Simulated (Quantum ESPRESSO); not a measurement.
# MgS (Niningerite): functionals and potentials for phonons, part 3 of 4

Wanted: the same phonon run on MgS (Niningerite) at several levels.

Quantum ESPRESSO 7.5; DFT LDA, scalar-relativistic, plane waves, PseudoDojo norm-conserving pseudopotentials.

So far, mean static dielectric tensor (ions relaxed, fixed cell): step 6 (modes with the sum rule) 14.5.

### 9. Self-consistent run for the response, PBEsol, PseudoDojo NC

Level of this step: DFT PBEsol, scalar-relativistic, plane waves, PseudoDojo norm-conserving pseudopotentials (Quantum ESPRESSO).

Input file scf.in:

```
&CONTROL
  calculation = 'scf'
  prefix      = 'x'
  outdir      = './tmp'
  pseudo_dir  = './pseudo'
  tprnfor     = .true.
  tstress     = .true.
/
&SYSTEM
  ibrav       = 2
  celldm(1)   = 9.79503953
  nat         = 2
  ntyp        = 2
  ecutwfc     = 84.0
  occupations = 'fixed'
  nbnd        = 10
/
&ELECTRONS
  conv_thr         = 1.0d-12
  mixing_beta      = 0.7
  electron_maxstep = 100
/
ATOMIC_SPECIES
 Mg     24.3050  Mg.upf
 S      32.0600  S.upf
ATOMIC_POSITIONS crystal
 Mg     0.000000000   0.000000000   0.000000000
 S      0.500000000   0.500000000   0.500000000
K_POINTS automatic
 8 8 8 0 0 0
```

Run with:

```
> OMP_NUM_THREADS=1 mpirun -n 4 pw.x -nk 4 -in scf.in > scf.out
```

The log of the run:

```text
[banners, grids, parts of the stress and lines that vanish by symmetry left out]
[banner, memory and clock lines left out]
Program PWSCF v.7.5

[...]
kinetic-energy cutoff     =      84.0000  Ry
     charge density cutoff     =     336.0000  Ry
     scf convergence threshold =      1.0E-12
[...]
Exchange-correlation= PBESOL
                           (   1   4  10   8   0   0   0)
[...]
48 Sym. Ops., with inversion, found
[...]
number of k points=    29
[...]
End of self-consistent calculation
[...]
highest occupied, lowest unoccupied level (ev):     6.4457    9.1715
!    total energy              =    -140.86267018 Ry
[...]
convergence has been achieved in  10 iterations
[...]
atom    1 type  1   force =     0.00000000    0.00000000   -0.00000000
     atom    2 type  2   force =    -0.00000000   -0.00000000    0.00000000
     Total force =     0.000000     Total SCF correction =     0.000000
[...]
total   stress  (Ry/bohr**3)                   (kbar)     P=       -0.06
[...]
XML data file, charge density, pseudopotentials, collected wavefunctions
```

It took 5.9 s on 4 MPI ranks of Intel Xeon 6975P-C (Granite Rapids), shared host; 22 s of CPU time.

This step gave:

```yaml
pressure: -0.006000 GPa
```

### 10. Zone-centre response, PBEsol, PseudoDojo NC

It starts from a fresh copy of the ground state of step 9.

Input file ph.in:

```
phonons
&INPUTPH
  prefix = 'x'
  outdir = './tmp'
  fildyn = 'g.dyn'
  tr2_ph = 1.0d-18
  epsil  = .true.
/
0.000000000000 0.000000000000 0.000000000000
```

Run with:

```
> OMP_NUM_THREADS=1 mpirun -n 4 ph.x -nk 4 -in ph.in > ph.out
```

The log of the run:

```text
[banners, grids, parts of the stress and lines that vanish by symmetry left out]
[banner, memory and clock lines left out]
Program PHONON v.7.5

[...]
Exchange-correlation= PBESOL
                           (   1   4  10   8   0   0   0)
[...]
kinetic-energy cut-off    =      84.0000  Ry
     charge density cut-off    =     336.0000  Ry
     convergence threshold     =      1.0E-18
[...]
Exchange-correlation= PBESOL
                           (   1   4  10   8   0   0   0)
[...]
q = (   0.0000000   0.0000000   0.0000000 )
     49 Sym.Ops. (with q -> -q+G )
     G cutoff =  816.5672  (  24357 G-vectors)     FFT grid: ( 45, 45, 45)
     number of k points=    29
[...]
Mode symmetry, O_h (m-3m)  point group:
[...]
Dielectric constant
[...]
End of electric fields calculation
          Dielectric constant in cartesian axis
          (       5.588978112       0.000000000       0.000000000 )
[...]
Ey  (       -0.00000        2.31748       -0.00000 )
      Ez  (        0.00000        0.00000        2.31748 )
           atom    2  S     Mean Z*:       -2.32862
      Ex  (       -2.32862       -0.00000       -0.00000 )
      Ey  (       -0.00000       -2.32862       -0.00000 )
      Ez  (       -0.00000       -0.00000       -2.32862 )
          Effective charges Sum: Mean:       -0.01114
[...]
Effective charges (d Force / dE) in cartesian axis with asr applied:
           atom    1  Mg    Mean Z*:        2.32305
[...]
atom    2  S     Mean Z*:       -2.32305
[...]
q = (    0.000000000   0.000000000   0.000000000 )
[...]
freq (    1) =       0.353512 [THz] =      11.791898 [cm-1]
     freq (    2) =       0.353512 [THz] =      11.791898 [cm-1]
     freq (    3) =       0.353512 [THz] =      11.791898 [cm-1]
     freq (    4) =       7.271723 [THz] =     242.558557 [cm-1]
     freq (    5) =       7.271723 [THz] =     242.558557 [cm-1]
     freq (    6) =       7.271723 [THz] =     242.558557 [cm-1]
[...]
Mode symmetry, O_h (m-3m)  point group:
     freq (   1-   3) =         11.8  [cm-1]   --> T_1u G_15  G_4- I
     freq (   4-   6) =        242.6  [cm-1]   --> T_1u G_15  G_4- I
```

Elapsed: 79 s, on 4 MPI ranks.

This step gave:

```yaml
miss_of_the_charge_sum_rule: 0.01114 e
largest_acoustic_frequency_at_the_zone_centre_before_the_sum_rule: 11.79 cm⁻¹
highest_optical_zone_centre_mode_no_lo_to_term: 242.6 cm⁻¹
lowest_optical_zone_centre_mode: 242.6 cm⁻¹
mean_high_frequency_dielectric_constant: 5.589
largest_born_charge_in_size_third_of_the_trace: 2.329 e
```

Born charge (rows field, columns displacement), before the sum rule (e), principal values of the symmetric part by kind of site:

```
atom  atoms with these values    low  middle   high   mean
 Mg1                        1   2.32    2.32   2.32   2.32
  S2                        1  -2.33   -2.33  -2.33  -2.33
```

In full for S2:

```
-2.33  0.00  0.00
 0.00 -2.33  0.00
 0.00  0.00 -2.33
```

The acoustic modes at Γ come out as far as 11.8 cm⁻¹ from zero, where they should vanish, a sizeable error of basis and grid or of the response kernel of this functional; the Born charges miss their sum rule by 0.011 e, which is good.

### 11. Zone-centre analysis, PBEsol, PseudoDojo NC

Input file dynmat.in:

```
&INPUT
  fildyn = 'g.dyn'
  asr    = 'simple'
  fileig = 'dynmat.eig'
  lperm  = .true.
/
```

Run with:

```
> dynmat.x -in dynmat.in > dynmat.out
```

The log of the run:

```text
[banners, grids, parts of the stress and lines that vanish by symmetry left out]
[banner, memory and clock lines left out]
Program DYNMAT v.7.5

     Reading Dynamical Matrix from file g.dyn
     ...Force constants read
     ...epsilon and Z* read
     A direction for q was not specified:TO-LO splitting will be absent

     Polarizability (A^3 units)
     multiply by 0.395310 for Clausius-Mossotti correction
        12.713587    0.000000    0.000000
         0.000000   12.713587   -0.000000
[...]
IR activities are in (D/A)^2/amu units

# mode   [cm-1]    [THz]      IR
    1      0.00    0.0000    0.0000
    2      0.00    0.0000    0.0000
    3      0.00    0.0000    0.0000
    4    242.18    7.2602    9.0061
    5    242.18    7.2602    9.0061
    6    242.18    7.2602    9.0061

Electronic dielectric permittivity tensor (relative, adimensional)
[...]
... with zone-center polar mode contributions
[...]
0.000000   14.996351    0.000000
         0.000000    0.000000   14.996351
```

It took 0.66 s on 1 thread.

This step gave:

```
highest optical zone-centre mode (no LO-TO term) : 242.2 cm⁻¹
lowest optical zone-centre mode                  : 242.2 cm⁻¹
mean static dielectric constant                  : 15.00
```

Unit eigenvectors of the mass-weighted matrix after the sum rule; no LO-TO term. Modes at Γ, with each element's share of the kinetic energy:

```
mode  frequency (cm⁻¹)  symmetry  Mg %  S %
   1               0.0  acoustic    43   57
   2               0.0  acoustic    43   57
   3               0.0  acoustic    43   57
   4             242.2       T1u    57   43
   5             242.2       T1u    57   43
   6             242.2       T1u    57   43
```

With PBEsol and PseudoDojo NC the highest optical mode lies at 242 cm⁻¹, -3.7 % from the first level, in a cell 3.0 % larger.

### 12. Check by a frozen phonon, PBEsol, PseudoDojo NC

The atoms are moved along one mode, by 0.015 Å at most in any Cartesian component, and the restoring forces give its frequency without the response code: a check of the response kernel of this functional.

Input file frozen.in:

```
&CONTROL
  calculation = 'scf'
  prefix      = 'x'
  outdir      = './tmp'
  pseudo_dir  = './pseudo'
  tprnfor     = .true.
/
&SYSTEM
  ibrav       = 2
  celldm(1)   = 9.79503953
  nat         = 2
  ntyp        = 2
  ecutwfc     = 84.0
  occupations = 'fixed'
  nbnd        = 10
/
&ELECTRONS
  conv_thr         = 1.0d-11
  mixing_beta      = 0.7
  electron_maxstep = 100
/
ATOMIC_SPECIES
 Mg     24.3050  Mg.upf
 S      32.0600  S.upf
ATOMIC_POSITIONS crystal
 Mg    -0.002893903   0.002893903  -0.002893903
 S      0.502193969   0.497806031   0.502193969
K_POINTS automatic
 8 8 8 0 0 0
```

Run with:

```
> OMP_NUM_THREADS=1 mpirun -n 4 pw.x -nk 4 -in frozen.in > frozen.out
```

The log of the run:

```text
[banners, grids, parts of the stress and lines that vanish by symmetry left out]
[banner, memory and clock lines left out]
Program PWSCF v.7.5

     G-vector sticks info

     bravais-lattice index     =            2
     lattice parameter (alat)  =       9.7950  a.u.
     unit-cell volume          =     234.9409 (a.u.)^3
     number of atoms/cell      =            2
     number of atomic types    =            2
     number of electrons       =        16.00
     number of Kohn-Sham states=           10
     kinetic-energy cutoff     =      84.0000  Ry
     charge density cutoff     =     336.0000  Ry
     scf convergence threshold =      1.0E-11
     mixing beta               =       0.7000
     number of iterations used =            8  plain     mixing
     Exchange-correlation= PBESOL
                           (   1   4  10   8   0   0   0)

     celldm(1)=   9.795040  celldm(2)=   0.000000  celldm(3)=   0.000000
     celldm(4)=   0.000000  celldm(5)=   0.000000  celldm(6)=   0.000000

     crystal axes: (cart. coord. in units of alat)
               a(1) = (  -0.500000   0.000000   0.500000 )
               a(2) = (   0.000000   0.500000   0.500000 )
               a(3) = (  -0.500000   0.500000   0.000000 )

     reciprocal axes: (cart. coord. in units 2 pi/alat)
               b(1) = ( -1.000000 -1.000000  1.000000 )
               b(2) = (  1.000000  1.000000  1.000000 )
               b(3) = ( -1.000000  1.000000 -1.000000 )

     PseudoPot. # 1 for Mg read from file:
     ./pseudo/Mg.upf
     Pseudo is Norm-conserving, Zval = 10.0
     Using radial grid of 1510 points,  4 beta functions with:
                l(1) =   0
                l(2) =   0
                l(3) =   1
                l(4) =   1

     PseudoPot. # 2 for S  read from file:
     ./pseudo/S.upf
     Pseudo is Norm-conserving + core correction, Zval =  6.0
     Using radial grid of 1146 points,  6 beta functions with:
                l(1) =   0
                l(2) =   0
                l(3) =   1
                l(4) =   1
                l(5) =   2
                l(6) =   2

     atomic species   valence    mass     pseudopotential
     Mg               10.00    24.30500     Mg( 1.00)
     S                 6.00    32.06000     S ( 1.00)

      8 Sym. Ops. (no inversion) found

   Cartesian axes

     site n.     atom                  positions (alat units)
         1        Mg     tau(   1) = (   0.0028939   0.0000000   0.0000000  )
         2        S      tau(   2) = (  -0.5021940   0.5000000   0.5000000  )

     number of k points=    59
                       cart. coord. in units 2pi/alat
        k(    1) = (   0.0000000   0.0000000   0.0000000), wk =   0.0039062
        k(    2) = (  -0.1250000   0.1250000  -0.1250000), wk =   0.0312500
        k(    3) = (  -0.2500000   0.2500000  -0.2500000), wk =   0.0312500
        [... further k-points left out ...]

     Dense  grid:    24357 G-vectors     FFT dimensions: (  45,  45,  45)

     Initial potential from superposition of free atoms

     starting charge      15.9992, renormalised to      16.0000
     Starting wfcs are    9 randomized atomic wfcs +    1 random wfcs

     per-process dynamical memory:    27.7 Mb

     Self-consistent Calculation

     iteration #  1     ecut=    84.00 Ry     beta= 0.70
     Davidson diagonalization with overlap
     ethr =  1.00E-02,  avg # of iterations =  4.9

     Threshold (ethr) on eigenvalues was too large:
     Diagonalizing with lowered threshold

     Davidson diagonalization with overlap
     ethr =  5.20E-04,  avg # of iterations =  1.5

     total energy              =    -140.83941898 Ry
     estimated scf accuracy    <       0.08063887 Ry

     iteration #  2     ecut=    84.00 Ry     beta= 0.70
     Davidson diagonalization with overlap
     ethr =  5.04E-04,  avg # of iterations =  2.2

     total energy              =    -140.86016846 Ry
     estimated scf accuracy    <       0.01360438 Ry

     iteration #  3     ecut=    84.00 Ry     beta= 0.70
     Davidson diagonalization with overlap
     ethr =  8.50E-05,  avg # of iterations =  2.8

     total energy              =    -140.86256931 Ry
     estimated scf accuracy    <       0.00025297 Ry

     iteration #  4     ecut=    84.00 Ry     beta= 0.70
     Davidson diagonalization with overlap
     ethr =  1.58E-06,  avg # of iterations =  4.3

     total energy              =    -140.86258942 Ry
     estimated scf accuracy    <       0.00001704 Ry

     iteration #  5     ecut=    84.00 Ry     beta= 0.70
     Davidson diagonalization with overlap
     ethr =  1.07E-07,  avg # of iterations =  2.0

     total energy              =    -140.86259174 Ry
     estimated scf accuracy    <       0.00000045 Ry

     iteration #  6     ecut=    84.00 Ry     beta= 0.70
     Davidson diagonalization with overlap
     ethr =  2.84E-09,  avg # of iterations =  2.7

     total energy              =    -140.86259193 Ry
     estimated scf accuracy    <       0.00000013 Ry

     iteration #  7     ecut=    84.00 Ry     beta= 0.70
     Davidson diagonalization with overlap
     ethr =  8.08E-10,  avg # of iterations =  2.0

     total energy              =    -140.86259195 Ry
     estimated scf accuracy    <          6.1E-09 Ry

     iteration #  8     ecut=    84.00 Ry     beta= 0.70
     Davidson diagonalization with overlap
     ethr =  3.82E-11,  avg # of iterations =  2.0

     total energy              =    -140.86259195 Ry
     estimated scf accuracy    <          6.1E-10 Ry

     iteration #  9     ecut=    84.00 Ry     beta= 0.70
     Davidson diagonalization with overlap
     ethr =  3.83E-12,  avg # of iterations =  2.0

     total energy              =    -140.86259195 Ry
     estimated scf accuracy    <          5.6E-11 Ry

     iteration # 10     ecut=    84.00 Ry     beta= 0.70
     Davidson diagonalization with overlap
     ethr =  3.48E-13,  avg # of iterations =  2.0

     End of self-consistent calculation

          k = 0.0000 0.0000 0.0000 (  3119 PWs)   bands (ev):

   -67.9326 -34.8773 -34.8773 -34.8773  -6.2997   6.4443   6.4455   6.4455
    10.1252  14.2817

          k =-0.1250 0.1250-0.1250 (  3056 PWs)   bands (ev):

   -67.9325 -34.8784 -34.8775 -34.8775  -6.1435   5.3699   6.3407   6.3414
    10.9311  13.9623

     [... levels at further k-points left out ...]

     highest occupied, lowest unoccupied level (ev):     6.4455    9.1716

!    total energy              =    -140.86259195 Ry
     estimated scf accuracy    <          6.4E-13 Ry

     The total energy is the sum of the following terms:
     one-electron contribution =     -86.02695342 Ry
     hartree contribution      =      44.19424483 Ry
     xc contribution           =     -22.02323592 Ry
     ewald contribution        =     -77.00664744 Ry

     convergence has been achieved in  10 iterations

     Forces acting on atoms (cartesian axes, Ry/au):

     atom    1 type  1   force =    -0.00312982    0.00000000    0.00000000
     atom    2 type  2   force =     0.00312982    0.00000000    0.00000000

     Total force =     0.004426     Total SCF correction =     0.000000

     XML data file, charge density, pseudopotentials, collected wavefunctions
```

Run time: 9.5 s. Hardware: 4 MPI ranks; 37 s of CPU time.

This step gave:

```
frequency from the forces      : 245 cm⁻¹
frequency from linear response : 242.2 cm⁻¹
```

The forces give 245.0 cm⁻¹ against 242.2 cm⁻¹ from linear response after the sum rule and 242.6 cm⁻¹ before it.

### 13. Relaxation, rVV10, GBRV ultrasoft

The potential files change with the level, under the same file names as before; they were made for another functional, which input_dft overrides.

This step: DFT rVV10, scalar-relativistic, plane waves, GBRV ultrasoft pseudopotentials (Quantum ESPRESSO 7.5).

Input file relax.in:

```
&CONTROL
  calculation   = 'vc-relax'
  prefix        = 'x'
  outdir        = './tmp'
  pseudo_dir    = './pseudo'
  tprnfor       = .true.
  tstress       = .true.
  forc_conv_thr = 2.0d-05
  etot_conv_thr = 1.0d-07
  nstep         = 40
/
&SYSTEM
  ibrav       = 2
  celldm(1)   = 9.69763007
  nat         = 2
  ntyp        = 2
  ecutwfc     = 54
  ecutrho     = 324.0
  input_dft   = 'rvv10'
  occupations = 'fixed'
  nbnd        = 10
/
&ELECTRONS
  conv_thr         = 1.0d-11
  mixing_beta      = 0.7
  electron_maxstep = 100
/
&IONS
/
&CELL
  press_conv_thr = 0.2
/
ATOMIC_SPECIES
 Mg     24.3050  Mg.upf
 S      32.0600  S.upf
ATOMIC_POSITIONS crystal
 Mg     0.000000000   0.000000000   0.000000000
 S      0.500000000   0.500000000   0.500000000
K_POINTS automatic
 8 8 8 0 0 0
```

Run with:

```
> OMP_NUM_THREADS=1 mpirun -n 4 pw.x -nk 4 -in relax.in > relax.out
```

The log of the run:

```text
[banners, grids, parts of the stress and lines that vanish by symmetry left out]
[banner, memory and clock lines left out]
Program PWSCF v.7.5

[...]
Exchange-correlation= RVV10
                           (   1   4  13   4  26   0   0)
[...]
kinetic-energy cutoff     =      54.0000  Ry
     charge density cutoff     =     324.0000  Ry
     scf convergence threshold =      1.0E-11
[...]
energy convergence thresh.=      1.0E-07
     force convergence thresh. =      2.0E-05
     press convergence thresh. =      2.0E-01
     Exchange-correlation= RVV10
                           (   1   4  13   4  26   0   0)
[...]
48 Sym. Ops., with inversion, found
[...]
number of k points=    29
[...]
End of self-consistent calculation
[...]
highest occupied, lowest unoccupied level (ev):     6.7592    9.5994
!    total energy              =    -149.86176742 Ry
[...]
charge density cutoff     =     324.0000  Ry
     scf convergence threshold =      1.0E-13
[...]
press convergence thresh. =      2.0E-01
     Exchange-correlation= RVV10
                           (   1   4  13   4  26   0   0)
[...]
48 Sym. Ops., with inversion, found
[...]
number of k points=    29
[...]
c_bands:  1 eigenvalues not converged
[...]
End of self-consistent calculation
[...]
highest occupied, lowest unoccupied level (ev):     6.0314    8.7263
!    total energy              =    -149.86430766 Ry
[...]
convergence has been achieved in  10 iterations
[...]
atom    1 type  1   force =     0.00000000    0.00000000    0.00000000
     atom    2 type  2   force =     0.00000000    0.00000000    0.00000000
     Total force =     0.000000     Total SCF correction =     0.000000
[...]
total   stress  (Ry/bohr**3)                   (kbar)     P=        0.12
[...]
XML data file, charge density, pseudopotentials, collected wavefunctions
```

The job ended after 28 s (4 MPI ranks).

The steps of the relaxation:

```
step  energy less that of the first step (eV)  largest force (eV/Å)  pressure (GPa)  volume (Å³)
   1                                   0.0000                0.0000            5.31        33.79
   2                                  -0.0234                0.0000            2.87        34.71
   3                                  -0.0341                0.0000            0.49        35.74
   4                                  -0.0344                0.0000            0.03        35.97
   5                                  -0.0344                0.0000            0.00        35.98
   6                                  -0.0346                0.0000            0.01        35.98
```

```
conventional cell, symmetrised  before  after  change
                         a (Å)   5.132  5.240  +2.1 %
                         b (Å)   5.132  5.240  +2.1 %
                         c (Å)   5.132  5.240  +2.1 %
              volume (Å³/atom)   16.89  17.99  +6.5 %
```

The relaxed structure:

```
Mg S
1.0
    -2.62021    0.00000    2.62021
     0.00000    2.62021    2.62021
    -2.62021    2.62021    0.00000
Mg S
1 1
Cartesian
  0.0000 0.0000 0.0000
  -2.6202 2.6202 2.6202
```

Read from the output:

| Property | Result |
| --- | --- |
| volume per atom | 17.99 Å³ |
| pressure | 0.01200 GPa |
| gap on the k-mesh | 2.695 eV |

The volume changes by +6.5 % from the cell with which this run began.

[end of part 3 of 4]

[Host names and launcher messages were left out of these logs when they were recorded.]

[Logs are printed without paths, hosts, clocks, repeated set-up lines and the standing remarks that a program may print on its own settings, such as how far it seeks lower states.]

[Hosts, paths, dates, database ids (printed as entryN), source tags and the programs' standing remarks are cut or masked in the printed files.]
